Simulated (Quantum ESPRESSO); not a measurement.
# ZrO2 (Cubic zirconia): from Born charge to LO-TO splitting

Aim: work out the LO frequency and the static dielectric constant of ZrO2 (Cubic zirconia) from one linear-response run, then check them.

Main program and level: Quantum ESPRESSO 8.0 development, patched; DFT LDA, scalar-relativistic, plane waves, PseudoDojo norm-conserving pseudopotentials.

The database entry behind the starting cell differs from later determinations by our own check (about 0.5 % short), so it need not match the best structure at ambient conditions.

## Step 1: The relaxed structure

The structure is cubic, space group Fm-3m (No. 225). Conventional cell: a = 5.024 Å, b = 5.024 Å, c = 5.024 Å, α = 90.00°, β = 90.00°, γ = 90.00°. Nearest to Zr lie 8 O at 2.18 Å. Nearest to O lie 4 Zr at 2.18 Å. Farther neighbours and most contacts between anions are not listed.

As a file:

```cif
data_structure
_symmetry_space_group_name_H-M 'Fm-3m'
_symmetry_Int_Tables_number 225
_cell_length_a 5.0243
_cell_length_b 5.0243
_cell_length_c 5.0243
_cell_angle_alpha 90.000
_cell_angle_beta 90.000
_cell_angle_gamma 90.000
_cell_volume 126.83
loop_
_atom_site_label
_atom_site_type_symbol
_atom_site_symmetry_multiplicity
_atom_site_Wyckoff_symbol
_atom_site_fract_x
_atom_site_fract_y
_atom_site_fract_z
_atom_site_occupancy
Zr1 Zr 4 a 0.00000 0.00000 0.00000 1
O1 O 8 c 0.75000 0.25000 0.75000 1
```

This is the cell after its relaxation at this level of theory, not the database cell from which that began.

## Step 2: What the response run gave

A linear-response run on the relaxed cell, with the response to an electric field; only its zone-centre results are used. Cutoff 84 Ry, k mesh 8×8×8.

Log:

```text
[banners, grids, parts of the stress and lines that vanish by symmetry left out]
Program PHONON v.8.0dev
     Dynamical matrices for q-points given in input
     (   1q-points):
[...]
Exchange-correlation= PW
                           (   1   4   0   0   0   0   0)
[...]
kinetic-energy cut-off    =      84.0000  Ry
     charge density cut-off    =     336.0000  Ry
     convergence threshold     =      1.0E-18
[...]
Exchange-correlation= PW
                           (   1   4   0   0   0   0   0)
[...]
q = (   0.0000000   0.0000000   0.0000000 )
     49 Sym.Ops. (with q -> -q+G )
     G cutoff =  383.6180  (  22219 G-vectors)     FFT grid: ( 40, 40, 40)
     number of k points=    29
[...]
Mode symmetry, O_h (m-3m)  point group:
[...]
Dielectric constant
[...]
End of electric fields calculation
          Dielectric constant in cartesian axis
          (       5.770847871       0.000000000       0.000000000 )
          (       0.000000000       5.770847871      -0.000000000 )
          (       0.000000000      -0.000000000       5.770847871 )
          Effective charges (d Force / dE) in cartesian axis without acoustic sum rule applied (asr)
           atom    1  Zr    Mean Z*:        5.74220
      Ex  (        5.74220       -0.00000        0.00000 )
      Ey  (       -0.00000        5.74220       -0.00000 )
      Ez  (        0.00000       -0.00000        5.74220 )
           atom    2  O     Mean Z*:       -2.87118
      Ex  (       -2.87118        0.00000       -0.00000 )
      Ey  (        0.00000       -2.87118        0.00000 )
      Ez  (        0.00000        0.00000       -2.87118 )
           atom    3  O     Mean Z*:       -2.87118
      Ex  (       -2.87118       -0.00000       -0.00000 )
      Ey  (       -0.00000       -2.87118        0.00000 )
      Ez  (       -0.00000        0.00000       -2.87118 )
          Effective charges Sum: Mean:       -0.00016
[...]
Effective charges (d Force / dE) in cartesian axis with asr applied:
           atom    1  Zr    Mean Z*:        5.74225
[...]
atom    2  O     Mean Z*:       -2.87113
[...]
atom    3  O     Mean Z*:       -2.87113
[...]
Dielectric constant from finite-differences
          (       5.770791810      -0.000000000       0.000000000 )
          (       0.000000000       5.770791810      -0.000000000 )
          (       0.000000000      -0.000000000       5.770791810 )
[...]
(       0.000000000      -0.000000000       0.000000000 )
          (       0.000000000       0.000000000      -0.000000000 )
[...]
(       0.000000000       0.000000000      -0.000000000 )
          (       0.746263011      -0.000000000       0.000000000 )
          (       0.000000000       0.746263011       0.000000000 )
          (       0.746263011      -0.000000000      -0.000000000 )
          (       0.000000000      -0.000000000       0.000000000 )
[...]
Representation #   1 modes #   1   2   3
[...]
End of self-consistent calculation
     Convergence has been achieved
     Representation #   2 modes #   4   5   6
[...]
End of self-consistent calculation
     Convergence has been achieved
     Representation #   3 modes #   7   8   9
[...]
End of self-consistent calculation
     Convergence has been achieved
[...]
Dielectric constant in cartesian axis
          (       5.770847871       0.000000000       0.000000000 )
          (       0.000000000       5.770847871      -0.000000000 )
          (       0.000000000      -0.000000000       5.770847871 )
          Effective charges (d Force / dE) in cartesian axis without acoustic sum rule applied (asr)
           atom    1  Zr    Mean Z*:        5.74220
      Ex  (        5.74220       -0.00000        0.00000 )
      Ey  (       -0.00000        5.74220       -0.00000 )
      Ez  (        0.00000       -0.00000        5.74220 )
           atom    2  O     Mean Z*:       -2.87118
      Ex  (       -2.87118        0.00000       -0.00000 )
      Ey  (        0.00000       -2.87118        0.00000 )
      Ez  (        0.00000        0.00000       -2.87118 )
           atom    3  O     Mean Z*:       -2.87118
      Ex  (       -2.87118       -0.00000       -0.00000 )
      Ey  (       -0.00000       -2.87118        0.00000 )
      Ez  (       -0.00000        0.00000       -2.87118 )
          Effective charges Sum: Mean:       -0.00016
[...]
Effective charges (d Force / dE) in cartesian axis with asr applied:
           atom    1  Zr    Mean Z*:        5.74225
[...]
atom    2  O     Mean Z*:       -2.87113
[...]
atom    3  O     Mean Z*:       -2.87113
[...]
q = (    0.000000000   0.000000000   0.000000000 )
[...]
freq (    1) =       0.038764 [THz] =       1.293019 [cm-1]
     freq (    2) =       0.038764 [THz] =       1.293019 [cm-1]
     freq (    3) =       0.038764 [THz] =       1.293019 [cm-1]
     freq (    4) =       7.944394 [THz] =     264.996476 [cm-1]
     freq (    5) =       7.944394 [THz] =     264.996476 [cm-1]
     freq (    6) =       7.944394 [THz] =     264.996476 [cm-1]
     freq (    7) =      17.472375 [THz] =     582.815705 [cm-1]
     freq (    8) =      17.472375 [THz] =     582.815705 [cm-1]
     freq (    9) =      17.472375 [THz] =     582.815705 [cm-1]
[...]
Mode symmetry, O_h (m-3m)  point group:
     freq (   1-   3) =          1.3  [cm-1]   --> T_1u G_15  G_4- I
     freq (   4-   6) =        265.0  [cm-1]   --> T_1u G_15  G_4- I
     freq (   7-   9) =        582.8  [cm-1]   --> T_2g G_25' G_5+ R

   JOB DONE.
```

```
                       quantity   value
             cell volume Ω (Å³)  31.708
                 mass of Zr (u)  91.224
                  mass of O (u)  15.999
     Born charge of Zr, raw (e)   5.742
      Born charge of O, raw (e)  -2.871
                             ε∞   5.771
ω(TO) after the sum rule (cm⁻¹)   265.0
```

## Step 3: The calculation

The charges must sum to zero over the cell; taking off their mean, 0.000 e, leaves Z* = 5.742 e on Zr. In the polar mode Zr moves against the two O, so the reduced mass is μ = 91.22 × 32.00 / 123.22 = 23.689 u.

A longitudinal wave builds up a field that adds to the restoring force: ω(LO)² = ω(TO)² + 4π Z*² / (μ Ω ε∞), in Hartree atomic units. With μ = 43182 electron masses and Ω = 213.98 bohr³ the second term is 7.7709e-06 Ha², or 374319 cm⁻² (1 Ha = 219474.6 cm⁻¹).

So ω(LO) = √(70214 + 374319) = 666.7 cm⁻¹, and by the Lyddane-Sachs-Teller relation ε₀ = ε∞ (ω(LO)/ω(TO))² = 36.54.

## Step 4: Check against the program

The analysis program adds the same non-analytic term to the full matrix, here for q along (1 0 0).

Log:

```text
[banners, grids, parts of the stress and lines that vanish by symmetry left out]
[banner, memory and clock lines left out]
Program DYNMAT v.8.0dev

     Reading Dynamical Matrix from file g.dyn
     ...Force constants read
     ...epsilon and Z* read
     ...Raman cross sections read

     Polarizability (A^3 units)
     multiply by 0.386058 for Clausius-Mossotti correction (not under assume_isolated = 'mt')
        12.037970    0.000000    0.000000
         0.000000   12.037970   -0.000000
         0.000000   -0.000000   12.037970

     IR activities are in (D/A)^2/amu units
     Raman activities are in A^4/amu units
     multiply Raman by 0.022213 for Clausius-Mossotti correction (not under assume_isolated = 'mt')

# mode   [cm-1]    [THz]      IR          Raman   depol.fact
    1     -0.00   -0.0000    0.0000         0.0000    0.5357
    2     -0.00   -0.0000    0.0000         0.0000    0.6865
[...]
8    582.81   17.4722    0.0000        33.2394    0.7500
    9    666.73   19.9881   32.1136         0.0000    0.7386

[end of the log left out, with the tail of the file of modes that dynmat.x writes under the same name]
```

ε₀ comes from the program's run without a direction of q.

```
    quantity  by hand  program
ω(LO) (cm⁻¹)    666.7    666.7
          ε₀    36.54    36.53
```

## Step 5: What came out

```
TO mode                    : 265.0 cm⁻¹
LO mode                    : 666.7 cm⁻¹
static dielectric constant : 36.53
```

In words: The LO mode of ZrO2 (Cubic zirconia) lies at 667 cm⁻¹, 402 cm⁻¹ above the TO mode; the formula meets the program within 0.1 cm⁻¹, as it must for a cubic crystal with one polar mode. ω(LO)² − ω(TO)² goes with Z*²/ε∞: an error of 5 % in ε∞ would move the LO mode by 13.5 cm⁻¹, and semilocal functionals tend to overestimate ε∞. These are harmonic values at zero temperature, at the volume of this functional, for the structure held cubic; stability elsewhere in the zone is no part of this calculation.

Measured cost of this study's runs, whether or not they are used above (LDA, ZrO2, 3 atoms, k-mesh 8×8×8, cutoff 84 Ry), on shared hosts:

| program | run | hardware | runs | wall time |
| --- | --- | --- | --- | --- |
| Quantum ESPRESSO's pw.x | SCF | 4 MPI ranks of Intel Xeon at 2.70GHz | 1 | 9.9 s |
| Quantum ESPRESSO's ph.x | phonons by linear response | 4 MPI ranks of Intel Xeon at 2.70GHz | 1 | 7.3 min |
| Quantum ESPRESSO's dynmat.x | zone-centre modes, IR and Raman | 1 thread of Intel Xeon at 2.70GHz | 2 | 0.7 to 0.76 s each |

Each time is that of one step. Some steps read the files of earlier runs, which need not all be listed here.

[Host names and launcher messages were left out of these logs when they were recorded.]

[Logs are printed without paths, hosts, clocks, repeated set-up lines and the standing remarks that a program may print on its own settings, such as how far it seeks lower states.]

[Hosts, paths, dates, database ids (printed as entryN), source tags and the programs' standing remarks are cut or masked in the printed files.]
